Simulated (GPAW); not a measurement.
```
! title: CaO (Lime): plasmons and their dispersion
! method: DFT, LDA, plane-wave PAW (GPAW data sets), scalar-relativistic, RPA, finite momentum transfer (and 3 further levels or steps)
! program: GPAW 26.7.0
! settings of one run: response mesh 16×16×16, line width 0.1 eV, local field cutoff 30 eV, cutoff 400 eV, momentum 0.141 Å⁻¹, RPA kernel
! cost: 4 runs, 79 s in all on 1 thread of Arm Neoverse V2, shared host (the runs of this entry)
! notes: The window ends at 27 eV, and stronger loss can lie above it. Excitons are missing, and the LDA gap shifts the onset of loss.
! centre of weight of the strongest loss peak in the window (loss at finite momentum, q = 0.14 per Å): 12.2 eV
! centre of weight of the strongest loss peak in the window (loss with ALDA, q = 0.56 per Å): 12.1 eV
CELL_PARAMETERS angstrom
0.00000 2.40650 2.40650
2.40650 0.00000 2.40650
2.40650 2.40650 0.00000
ATOMIC_POSITIONS crystal
Ca 0.00000 0.00000 0.00000
O 0.50000 0.50000 0.50000
```

[Machine, clock and banner lines and Python warnings are left out of the logs.]

[Logs are printed without paths, hosts, clocks, repeated set-up lines and the standing remarks that a program may print on its own settings, such as how far it seeks lower states.]

[Hosts, paths, dates, database ids (printed as entryN), source tags and the programs' standing remarks are cut or masked in the printed files.]
